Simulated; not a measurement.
# Decaying states in the gap of Ag3SBr, part 2 of 2

How good a tunnel barrier is Ag3SBr, and along which direction does it leak most?

PBE DFT, plane waves, PAW files (the session's first sound run).

So far, gap on path (eV): step 2 (the bulk crystal and its band edges, PBE) 0.350; step 6 (PBE norm-conserving, cutoff 960 eV) 0.349.

### Step 7. Complex bands at another level, cutoff 960 eV

This step: PBE DFT, plane waves, norm-conserving files; complex bands by layer matching along the plane's normal.

The complex bands at that level, over its own gap, at (0, 0) and (-0.2448, -0.5).

input.yaml reads:

```yaml
crystal:
  lattice:
    - [4.9217085532, 0.0, 0.0]
    - [0.0, 4.825298, 0.0]
    - [0.2847075536, 0.0, 4.9725200491]
  atoms:
    - { symbol: Ag, position: [0.490255, 0.0, 0.633248] }
    - { symbol: Ag, position: [0.60499, 0.5, 0.982903] }
    - { symbol: Ag, position: [0.014544, 0.5, 0.392605] }
    - { symbol: S, position: [0.504009, 0.5, 0.489975] }
    - { symbol: Br, position: [0.001202, 0.0, 0.001269] }
kpoints:
  mp_grid: { grid: [5, 5, 5] }
scf:
  occupations: { method: fixed }
hamiltonian:
  xc: pbe
  pseudopotentials: { kind: nc }
output:
  eigenvalues: true
  transmission:
    leads: [[0, 0]]
    kpoints: [[0.0, 0.0], [-0.2448, -0.5]]
    e_range: [-1.0, 1.35]
    de: 0.05
```

The run is started by

```
$ dft run input.yaml --threads 2 --pin off --max-ram 4096MiB --backend cpu --events-out ev --progress --plain --runs-dir out
```

Run time: 15 min. Hardware: 2 threads of Arm Neoverse N1, shared host; peak memory 1.9 GiB; 17 min of CPU time.

This step gave:

* level to which the leads are filled: 0.1889 eV from the Fermi level
* decay constant at the filling level, zone centre: 0.07339 Å⁻¹
* decay constant at the filling level, slowest listed point: 0.0734 Å⁻¹

K parallel (0, 0); values up to 1.5 1/Å, a degenerate pair printed once or twice; energies at which all values exceed this have no row. Im kz of the slowest decaying states against energy, zero at the highest filled level on the SCF mesh:

| energy (eV) | decay 1 (Å⁻¹) | decay 2 (Å⁻¹) | decay 3 (Å⁻¹) | decay 4 (Å⁻¹) |
| --- | --- | --- | --- | --- |
| -1.000 | 0.175 | 0.402 | 0.488 | 0.522 |
| -0.900 | 0.191 | 0.338 | 0.433 | 0.536 |
| -0.800 | 0.188 | 0.223 | 0.355 | 0.547 |
| -0.700 | 0.0227 | 0.142 | 0.198 | 0.317 |
| -0.600 | 0.0740 | 0.170 | 0.370 | 0.564 |
| -0.550 | 0.0846 | 0.248 | 0.391 | 0.568 |
| -0.450 | 0.0977 | 0.325 | 0.424 | 0.575 |
| -0.350 | 0.104 | 0.371 | 0.450 | 0.583 |
| -0.250 | 0.107 | 0.405 | 0.471 | 0.591 |
| -0.150 | 0.105 | 0.431 | 0.489 | 0.599 |
| -0.050 | 0.101 | 0.453 | 0.503 | 0.608 |
| 0.000 | 0.0974 | 0.462 | 0.510 | 0.612 |
| 0.050 | 0.0931 | 0.471 | 0.516 | 0.616 |
| 0.150 | 0.0813 | 0.486 | 0.526 | 0.624 |
| 0.200 | 0.0734 | 0.493 | 0.531 | 0.628 |
| 0.300 | 0.0505 | 0.506 | 0.540 | 0.635 |
| 0.400 | 0.517 | 0.548 | 0.643 | 1.01 |
| 0.500 | 0.527 | 0.555 | 0.650 | 1.01 |
| 0.600 | 0.536 | 0.562 | 0.656 | 1.02 |
| 0.700 | 0.543 | 0.568 | 0.663 | 1.02 |
| 0.800 | 0.550 | 0.574 | 0.670 | 1.03 |
| 0.900 | 0.503 | 0.556 | 0.655 | 0.676 |
| 0.950 | 0.483 | 0.559 | 0.680 | 0.680 |
| 1.050 | 0.454 | 0.564 | 0.686 | 0.719 |
| 1.150 | 0.429 | 0.568 | 0.693 | 0.753 |
| 1.250 | 0.407 | 0.572 | 0.701 | 0.784 |
| 1.350 | 0.386 | 0.575 | 0.709 | 0.811 |

K parallel (0, 0). Table of Re kz of states that move upwards by energy, zero at the highest filled level on the SCF mesh:

| energy (eV) | channel 1 (Å⁻¹) | channel 2 (Å⁻¹) |
| --- | --- | --- |
| -1.000 | -0.494 | -0.136 |
| -0.900 | -0.369 | -0.0746 |
| -0.800 | -0.117 | - |
| -0.650 | -0.542 | 0.197 |
| -0.550 | - | - |
| -0.450 | - | - |
| -0.350 | - | - |
| -0.200 | - | - |
| -0.100 | - | - |
| 0.000 | - | - |
| 0.100 | - | - |
| 0.250 | - | - |
| 0.350 | - | - |
| 0.450 | 0.0513 | - |
| 0.550 | 0.0819 | - |
| 0.700 | 0.117 | - |
| 0.800 | 0.138 | - |
| 0.900 | 0.158 | - |
| 1.000 | 0.177 | - |
| 1.150 | 0.204 | - |
| 1.250 | 0.223 | - |
| 1.350 | 0.241 | - |

K parallel (-0.2448, -0.5); values up to 1.5 1/Å, a degenerate pair printed once or twice; energies at which all values exceed this have no row. Im kz of the slowest decaying states against energy, zero at the highest filled level on the SCF mesh:

| energy (eV) | decay 1 (Å⁻¹) | decay 2 (Å⁻¹) | decay 3 (Å⁻¹) | decay 4 (Å⁻¹) |
| --- | --- | --- | --- | --- |
| -1.000 | 0.0669 | 0.144 | 0.322 | 0.344 |
| -0.900 | 0.0206 | 0.194 | 0.297 | 0.332 |
| -0.750 | 0.212 | 0.270 | 0.299 | 0.735 |
| -0.650 | 0.201 | 0.252 | 0.257 | 0.751 |
| -0.550 | 0.165 | 0.230 | 0.274 | 0.764 |
| -0.400 | 0.128 | 0.208 | 0.352 | 0.781 |
| -0.300 | 0.210 | 0.262 | 0.391 | 0.791 |
| -0.200 | 0.260 | 0.296 | 0.426 | 0.799 |
| -0.050 | 0.313 | 0.332 | 0.473 | 0.810 |
| 0.000 | 0.327 | 0.342 | 0.488 | 0.810 |
| 0.050 | 0.0667 | 0.341 | 0.352 | 0.503 |
| 0.200 | 0.180 | 0.376 | 0.376 | 0.545 |
| 0.300 | 0.219 | 0.390 | 0.396 | 0.567 |
| 0.400 | 0.249 | 0.404 | 0.415 | 0.579 |
| 0.550 | 0.284 | 0.423 | 0.440 | 0.588 |
| 0.650 | 0.304 | 0.435 | 0.456 | 0.590 |
| 0.750 | 0.322 | 0.447 | 0.470 | 0.590 |
| 0.900 | 0.347 | 0.459 | 0.489 | 0.588 |
| 1.000 | 0.365 | 0.459 | 0.501 | 0.579 |
| 1.100 | 0.384 | 0.449 | 0.512 | 0.565 |
| 1.250 | 0.411 | 0.424 | 0.525 | 0.546 |
| 1.350 | 0.375 | 0.457 | 0.532 | 0.534 |

At the listed wavevectors the last open channel is at +0.00 eV and the next at +0.40 eV on the grid. At +0.20 eV, the grid energy nearest the filling level (the middle of the gap on the SCF mesh), the slowest state at the listed wavevectors decays with κ = 0.0734 Å⁻¹, its amplitude falling by e over 14 Å; the first such run, plane (001), gave 0.0735 Å⁻¹ over as many of its listed wavevectors.

### Step 8. The same cell, other settings: output.transmission.temperature = 77.0

This step: PBE DFT, plane waves, PAW files; complex bands by layer matching along the plane's normal; changed: output.transmission.temperature = 77.0.

This run repeats an earlier one, its twin (the complex run, plane (001)), with one setting changed (output.transmission.temperature; files written aside). It is meant to test how the leads' temperature enters. Where the input is shown as a difference, that is against the step before, not the twin.

input.yaml: that of step 7 with these lines changed.

```diff
@@ -17,3 +17,2 @@
   xc: pbe
-  pseudopotentials: { kind: nc }
 output:
@@ -22,4 +21,5 @@
     leads: [[0, 0]]
-    kpoints: [[0.0, 0.0], [-0.2448, -0.5]]
+    kpoints: [[0.0, 0.0], [-0.2448, -0.5], [0.5, 0.0]]
     e_range: [-1.0, 1.35]
     de: 0.05
+    temperature: 77.0
```

Elapsed: 1.8 min, on 2 threads; peak memory 0.58 GiB; 2.8 min of CPU time.

Numbers from this step:

| Quantity | Value |
| --- | --- |
| free energy | -26457.5935 eV |
| Fermi energy | 8.163 eV |
| gap on the k-mesh | 0.3785 eV |
| level to which the leads are filled | 0.1892 eV from the Fermi level |
| decay constant at the filling level, zone centre | 0.07352 Å⁻¹ |
| decay constant at the filling level, slowest listed point | 0.0735 Å⁻¹ |

K parallel (0, 0); values up to 1.5 1/Å, a degenerate pair printed once or twice; energies at which all values exceed this have no row. Table of Im kz of the slowest decaying states by energy, zero at the highest filled level on the SCF mesh:

| energy (eV) | decay 1 (Å⁻¹) | decay 2 (Å⁻¹) | decay 3 (Å⁻¹) | decay 4 (Å⁻¹) |
| --- | --- | --- | --- | --- |
| -1.000 | 0.176 | 0.403 | 0.488 | 0.522 |
| -0.800 | 0.189 | 0.224 | 0.355 | 0.547 |
| -0.600 | 0.0740 | 0.172 | 0.371 | 0.565 |
| -0.400 | 0.102 | 0.351 | 0.438 | 0.580 |
| -0.200 | 0.106 | 0.419 | 0.481 | 0.596 |
| 0.000 | 0.0975 | 0.462 | 0.510 | 0.612 |
| 0.200 | 0.0735 | 0.494 | 0.532 | 0.628 |
| 0.400 | 0.517 | 0.548 | 0.643 | 1.01 |
| 0.600 | 0.536 | 0.562 | 0.657 | 1.02 |
| 0.800 | 0.550 | 0.574 | 0.670 | 1.03 |
| 1.000 | 0.467 | 0.562 | 0.683 | 0.702 |
| 1.200 | 0.417 | 0.570 | 0.697 | 0.771 |

K parallel (0, 0). Table of Re kz of states that move upwards by energy, zero at the highest filled level on the SCF mesh:

| energy (eV) | channel 1 (Å⁻¹) | channel 2 (Å⁻¹) |
| --- | --- | --- |
| -1.000 | -0.493 | -0.136 |
| -0.900 | -0.368 | -0.0743 |
| -0.850 | -0.267 | - |
| -0.750 | -0.0602 | - |
| -0.700 | - | - |
| -0.600 | - | - |
| -0.500 | - | - |
| -0.450 | - | - |
| -0.350 | - | - |
| -0.250 | - | - |
| -0.200 | - | - |
| -0.100 | - | - |
| -0.050 | - | - |
| 0.000 | - | - |
| 0.050 | - | - |
| 0.150 | - | - |
| 0.200 | - | - |
| 0.300 | - | - |
| 0.400 | 0.0276 | - |
| 0.450 | 0.0511 | - |
| 0.550 | 0.0817 | - |
| 0.600 | 0.0943 | - |
| 0.700 | 0.117 | - |
| 0.800 | 0.138 | - |
| 0.850 | 0.148 | - |
| 0.950 | 0.167 | - |
| 1.050 | 0.186 | - |
| 1.100 | 0.195 | - |
| 1.200 | 0.214 | - |
| 1.250 | 0.223 | - |
| 1.350 | 0.241 | - |

K parallel (-0.2448, -0.5); values up to 1.5 1/Å, a degenerate pair printed once or twice; energies at which all values exceed this have no row. Table of Im kz of the slowest decaying states by energy, zero at the highest filled level on the SCF mesh:

| energy (eV) | decay 1 (Å⁻¹) | decay 2 (Å⁻¹) | decay 3 (Å⁻¹) | decay 4 (Å⁻¹) |
| --- | --- | --- | --- | --- |
| -1.000 | 0.0671 | 0.145 | 0.322 | 0.344 |
| -0.900 | 0.0189 | 0.194 | 0.297 | 0.332 |
| -0.800 | 0.212 | 0.278 | 0.312 | 0.726 |
| -0.700 | 0.209 | 0.261 | 0.280 | 0.743 |
| -0.600 | 0.187 | 0.242 | 0.246 | 0.758 |
| -0.550 | 0.165 | 0.230 | 0.275 | 0.765 |
| -0.450 | 0.0184 | 0.204 | 0.330 | 0.777 |
| -0.350 | 0.177 | 0.238 | 0.373 | 0.787 |
| -0.250 | 0.237 | 0.280 | 0.409 | 0.796 |
| -0.150 | 0.280 | 0.310 | 0.442 | 0.804 |
| -0.050 | 0.313 | 0.332 | 0.473 | 0.811 |
| 0.000 | 0.328 | 0.342 | 0.488 | 0.810 |
| 0.050 | 0.0668 | 0.341 | 0.351 | 0.503 |
| 0.150 | 0.154 | 0.365 | 0.368 | 0.532 |
| 0.200 | 0.180 | 0.376 | 0.376 | 0.546 |
| 0.300 | 0.219 | 0.390 | 0.396 | 0.567 |
| 0.400 | 0.249 | 0.403 | 0.415 | 0.580 |
| 0.500 | 0.273 | 0.416 | 0.432 | 0.586 |
| 0.600 | 0.294 | 0.429 | 0.448 | 0.589 |
| 0.700 | 0.313 | 0.441 | 0.463 | 0.590 |
| 0.800 | 0.330 | 0.452 | 0.477 | 0.590 |
| 0.900 | 0.347 | 0.459 | 0.489 | 0.588 |
| 0.950 | 0.356 | 0.460 | 0.495 | 0.586 |
| 1.050 | 0.374 | 0.455 | 0.506 | 0.572 |
| 1.150 | 0.396 | 0.439 | 0.516 | 0.559 |
| 1.250 | 0.411 | 0.424 | 0.525 | 0.546 |
| 1.350 | 0.375 | 0.457 | 0.532 | 0.534 |

K parallel (0.5, 0); values up to 1.5 1/Å, a degenerate pair printed once or twice; energies at which all values exceed this have no row. Im kz of the slowest decaying states against energy, zero at the highest filled level on the SCF mesh:

| energy (eV) | decay 1 (Å⁻¹) | decay 2 (Å⁻¹) | decay 3 (Å⁻¹) | decay 4 (Å⁻¹) |
| --- | --- | --- | --- | --- |
| -1.000 | 0.0379 | 0.173 | 0.227 | 0.668 |
| -0.800 | 0.117 | 0.342 | 0.702 | 0.854 |
| -0.600 | 0.441 | 0.645 | 0.830 | 0.983 |
| -0.400 | 0.172 | 0.500 | 0.620 | 0.878 |
| -0.200 | 0.0236 | 0.280 | 0.540 | 0.600 |
| 0.000 | 0.140 | 0.340 | 0.569 | 0.586 |
| 0.200 | 0.232 | 0.323 | 0.381 | 0.590 |
| 0.400 | 0.232 | 0.412 | 0.485 | 0.606 |
| 0.600 | 0.238 | 0.435 | 0.488 | 0.618 |
| 0.800 | 0.238 | 0.452 | 0.469 | 0.589 |
| 1.000 | 0.233 | 0.444 | 0.466 | 0.502 |
| 1.200 | 0.222 | 0.415 | 0.440 | 0.476 |

The temperature enters the conductance and not T(E) itself. No conductance was computed here for it to change.

### Step 9. Results

```json
{
 "band gap": "0.350 eV",
 "least decay constant at mid-gap, normal to (001)": "0.0735 Å⁻¹",
 "least decay constant at mid-gap, normal to (100)": "0.0894 Å⁻¹",
 "least decay constant on a mesh, normal to (001)": "0.0785 Å⁻¹",
 "least decay constant, norm-conserving files": "0.0734 Å⁻¹"
}
```

In words: With PBE, the slowest decay at the wavevectors tried is κ = 0.0735 Å⁻¹, normal to (001). Through such a film the transmission near mid-gap falls as exp(−2κd), a factor of ten every 16 Å. The decay depends on direction: 1.2 times faster normal to (100). A free electron under a barrier of half the gap would need a mass of 0.12 mₑ to decay at this rate. With norm-conserving files the gap goes from 0.350 to 0.349 eV and the decay constant, over the first 2 listed wavevectors, from 0.0735 to 0.0734 Å⁻¹. A semilocal functional narrows gaps, so real decay constants are likely larger.

[Logs are printed without paths, hosts, clocks, repeated set-up lines and the standing remarks that a program may print on its own settings, such as how far it seeks lower states.]

[Hosts, paths, dates, database ids (printed as entryN), source tags and the programs' standing remarks are cut or masked in the printed files.]
